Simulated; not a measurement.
# Collinear magnetic orders of La2NiO4, part 2 of 2

Wanted: the moments of La2NiO4 and the energy of each order that was tried.

Plane-wave spin-polarised DFT; first run at PBEsol with U = 3.6 eV on Ni d; each input names its own settings.

So far, largest site moment (μB): step 2 (run 1 (ferro +)) 1.58; step 3 (start 2: antiferro q=(0,0,1/2) +−) 1.48.

In doubt: couplings from runs with rigid moments are approximate, which bears on exchange couplings and what follows from them.

## Step 4: Run 3 (antiferro q=(0,1/2,0) +−)

Level of this step: PBEsol with U = 3.6 eV on Ni d; plane-wave spin-polarised DFT, collinear, default PAW files, self-consistent single point.

A self-consistent run from these starting moments shows which magnetic state they lead to.

To compare like with like, the orbital state of the lowest run so far is carried over.

The cell is doubled to 14 atoms to hold this order.

This run holds the same structure in another cell (b 6.908 → 13.817 Å, c 13.817 → 6.908 Å).

input.yaml

```yaml
crystal:
  lattice:
    - [-1.938, 1.938, 6.3415]
    - [3.876, -3.876, 12.683]
    - [1.938, 1.938, -6.3415]
  atoms:
    - { symbol: La, position: [0.3625, 0.18125, 0.0] }
    - { symbol: La, position: [0.3625, 0.68125, 0.0] }
    - { symbol: La, position: [0.6375, 0.31875, 0.0] }
    - { symbol: La, position: [0.6375, 0.81875, 0.0] }
    - { symbol: Ni, position: [0.0, 0.0, 0.0], spin: 2.0 }
    - { symbol: Ni, position: [0.0, 0.5, 0.0], spin: -2.0 }
    - { symbol: O, position: [0.5, 0.0, 0.5] }
    - { symbol: O, position: [0.5, 0.5, 0.5] }
    - { symbol: O, position: [0.0, 0.25, 0.5] }
    - { symbol: O, position: [0.0, 0.75, 0.5] }
    - { symbol: O, position: [0.1797, 0.08985, 0.0] }
    - { symbol: O, position: [0.1797, 0.58985, 0.0] }
    - { symbol: O, position: [0.8203, 0.41015, 0.0] }
    - { symbol: O, position: [0.8203, 0.91015, 0.0] }
magnetization:
  spin_polarized: true
kpoints:
  mp_grid: { grid: [10, 5, 10] }
hamiltonian:
  xc: pbesol
  hubbard:
    occupation_matrices:
      a2_more:
        matrix:
          - [0.9901, 0.0, 0.0, 0.0, 0.0]
          - [0.0, 0.99, 0.0, 0.0, 0.0]
          - [0.0, 0.0, 0.99, 0.0, 0.0]
          - [0.0, 0.0, 0.0, 0.9773, 0.0]
          - [0.0, 0.0, 0.0, 0.0, 0.9914]
      a2_less:
        matrix:
          - [0.1949, 0.0, 0.0, 0.0, 0.0005]
          - [0.0, 0.984, 0.0, 0.0, 0.0]
          - [0.0, 0.0, 0.984, 0.0, 0.0]
          - [0.0, 0.0, 0.0, 0.3136, 0.0]
          - [0.0005, 0.0, 0.0, 0.0, 0.9859]
    sites:
      - { site: 4, l: d, u_eff: 3.6, starting_ns: [{ spin: up, occupation_matrix: a2_more }, { spin: down, occupation_matrix: a2_less }] }
      - { site: 5, l: d, u_eff: 3.6, starting_ns: [{ spin: up, occupation_matrix: a2_less }, { spin: down, occupation_matrix: a2_more }] }
    projectors: ortho-atomic
scf:
  occupations: { method: fermi_dirac, width: 0.02 }
  lower_state_search: "off"
checkpoint:
  write: ground.run
  compress: false
  write_wavefunctions: false
  write_every: 100000
```

Run with:

```sh
> dft run input.yaml --threads 4 --pin off --max-ram 8192MiB --backend cpu --events-out ev --progress --plain --runs-dir out
```

Numbers of over 12 decimals in the logs are rounded to 6 here.

The log of the run:

```text
[...]
Free energy (F): -40756.349627 eV
[...]
Internal energy: -40756.349627 eV  (E = F + TS)
E sigma→0 (E₀):  -40756.349627 eV
Entropy (-TS):   -0.000000 eV (-0.000 meV/atom)
Fermi energy:    13.234496 eV
[...]
--- Specified on-site occupations, and those of the state reported ---
  electrons in the specified blocks: 16.8024 specified, 16.7541 found
[...]
Occupation matrices written to <dir>
[key lines of the parts left out:]
SCF converged after 14 iterations
Magnetization: 0.0000 μB (64.0000 up, 64.0000 down)
```

It took 2 min on 4 threads of Arm Neoverse V2, shared host; peak memory 5.6 GiB.

Site moment by atom:

| atom | site moment (μB) |
| --- | --- |
| La1 | 0.00 |
| La2 | 0.00 |
| La3 | 0.00 |
| La4 | 0.00 |
| Ni5 | 1.52 |
| Ni6 | -1.52 |
| O7 | 0.08 |
| O8 | -0.08 |
| O9 | 0.00 |
| O10 | 0.00 |
| O11 | 0.06 |
| O12 | -0.06 |
| O13 | -0.06 |
| O14 | 0.06 |

The run ends antiferromagnetic, with moments up to 1.52 μB, 16.2 meV an atom below the first run in free energy.

## Step 5: Run 4 (ferro +)

The density is converged from the given moments; the state reached depends on that start.

An open shell under U can end in several orbital states, so this order is run again from the occupation matrices of the lowest run so far.

input.yaml

```yaml
crystal:
  lattice:
    - [-1.938, 1.938, 6.3415]
    - [1.938, -1.938, 6.3415]
    - [1.938, 1.938, -6.3415]
  atoms:
    - { symbol: La, position: [0.3625, 0.3625, 0.0] }
    - { symbol: La, position: [0.6375, 0.6375, 0.0] }
    - { symbol: Ni, position: [0.0, 0.0, 0.0], spin: 2.0 }
    - { symbol: O, position: [0.5, 0.0, 0.5] }
    - { symbol: O, position: [0.0, 0.5, 0.5] }
    - { symbol: O, position: [0.1797, 0.1797, 0.0] }
    - { symbol: O, position: [0.8203, 0.8203, 0.0] }
magnetization:
  spin_polarized: true
kpoints:
  mp_grid: { grid: [10, 10, 10] }
hamiltonian:
  xc: pbesol
  hubbard:
    occupation_matrices:
      a2_more:
        matrix:
          - [0.9901, 0.0, 0.0, 0.0, 0.0]
          - [0.0, 0.99, 0.0, 0.0, 0.0]
          - [0.0, 0.0, 0.99, 0.0, 0.0]
          - [0.0, 0.0, 0.0, 0.9773, 0.0]
          - [0.0, 0.0, 0.0, 0.0, 0.9914]
      a2_less:
        matrix:
          - [0.1949, 0.0, 0.0, 0.0, 0.0005]
          - [0.0, 0.984, 0.0, 0.0, 0.0]
          - [0.0, 0.0, 0.984, 0.0, 0.0]
          - [0.0, 0.0, 0.0, 0.3136, 0.0]
          - [0.0005, 0.0, 0.0, 0.0, 0.9859]
    sites:
      - { site: 2, l: d, u_eff: 3.6, starting_ns: [{ spin: up, occupation_matrix: a2_more }, { spin: down, occupation_matrix: a2_less }] }
    projectors: ortho-atomic
scf:
  occupations: { method: fermi_dirac, width: 0.02 }
  lower_state_search: "off"
checkpoint:
  write: ground.run
  compress: false
  write_wavefunctions: false
  write_every: 100000
```

The log of the run:

```text
[...]
Crystal: 7 atoms, lattice volume = 95.271 Å³
Basis set: ecut = 420 eV, 1905 PW (Γ), FFT grids on a1+a3, a2+a3, a3
Bands: 40, of which v1, the nominal top of the filled ones, is band 32 counted from 1 (31 counted from 0)
Symmetry: 8 space group operations
k-points: 171 of 1000
[...]
Starting moments: Σ|m| = 2 μB on 1 of 7 sites
[...]
Free energy (F): -20378.061234 eV
[...]
Internal energy: -20378.060439 eV  (E = F + TS)
E sigma→0 (E₀):  -20378.060836 eV
Entropy (-TS):   -0.000795 eV (-0.114 meV/atom)
Fermi energy:    13.735991 eV
[...]
--- Specified on-site occupations, and those of the state reported ---
  electrons in the specified blocks: 8.4012 specified, 8.3416 found
[...]
Occupation matrices written to <dir>
[key lines of the parts left out:]
SCF converged after 17 iterations
Magnetization: 1.9705 μB (32.9853 up, 31.0147 down)
```

Run time: 42 s. Hardware: 4 threads; peak memory 1.4 GiB; 2.7 min of CPU time.

The run ends ferromagnetic, with moments up to 1.58 μB.

It ends on the same state as the earlier run of this order.

## Step 6: Energies of the orders

Lowest of the starts tried; no proof of the ground state. Ranking, by row:

| typed order | final state | order kept | energy over the lowest (meV an atom) | energy (meV a magnetic atom) | largest moment (μB) | net moment (μB a cell) | atoms |
| --- | --- | --- | --- | --- | --- | --- | --- |
| antiferro q=(0,0,1/2) +- | antiferromagnetic | yes | 0 | 0 | 1.48 | 0 | 14 |
| antiferro q=(0,1/2,0) +- | antiferromagnetic | yes | 12.98 | 90.87 | 1.524 | 0 | 14 |
| ferro + | ferromagnetic | yes | 29.21 | 204.4 | 1.577 | 1.971 | 7 |

## Step 7: Against a Heisenberg model

Couplings from a run on the lowest state (rigid moments), the nearest shells, then any above a tenth of the largest J:

| pair | distance (Å) | mean J (meV) | range within the shell (meV) |
| --- | --- | --- | --- |
| Ni–Ni | 3.88 | -17.4 | 0 |
| Ni–Ni | 5.48 | 0.802 | 0 |
| Ni–Ni | 6.91 | -0.0220 | 0 |
| Ni–Ni | 7.75 | 0.476 | 0 |
| Ni–Ni | 8.67 | -0.0739 | 0 |
| Ni–Ni | 8.82 | -0.00421 | 0 |
| Ni–Ni | 10.38 | -2.2e-4 | 0 |
| Ni–Ni | 10.96 | 0.0269 | 0 |

With E = −Σ J e·e over ordered pairs, summed pair by pair out to 11.63 Å, the orders cost (meV a magnetic atom):

| typed order | self-consistent | from the couplings |
| --- | --- | --- |
| antiferro q=(0,0,1/2) +- | 0.0 | 0.0 |
| antiferro q=(0,1/2,0) +- | 90.9 | 76.6 |
| ferro + | 204.4 | 140.5 |

## Step 8: What came out

```
lowest state found                : antiferromagnetic (typed antiferro q=(0,0,1/2) +−)
largest site moment in that state : 1.48 μB
net moment a cell in that state   : 0 μB
next state                        : antiferromagnetic, 90.9 meV a magnetic atom higher
```

Of the runs that finished, the antiferromagnetic state from the start «antiferro q=(0,0,1/2) +−» lies lowest, with moments up to 1.48 μB, 91 meV a magnetic atom below the next, another antiferromagnetic state. The couplings rank the orders as the self-consistent runs do; the largest miss is 63.9 meV, on an order at 204 meV.

**Limits.** Only 3 distinct end states were reached, which is no proof of the ground state: further patterns and wavevectors are not in the ranking. The cell is a database entry; whether it is the phase that this substance takes at low temperature was not checked, so the results belong to this structure alone. The program's own search for lower states was off in the run that this rests on.

[Logs and program files are shortened in this print: banners, set-up blocks, solver, clock and traceback lines can be left out without a mark of their own.]

[Logs are printed without paths, hosts, clocks, repeated set-up lines and the standing remarks that a program may print on its own settings, such as how far it seeks lower states.]

[Hosts, paths, dates, database ids (printed as entryN), source tags and the programs' standing remarks are cut or masked in the printed files.]

[Where a cell is said to come from a database of computed structures, the database is the Materials Project.]
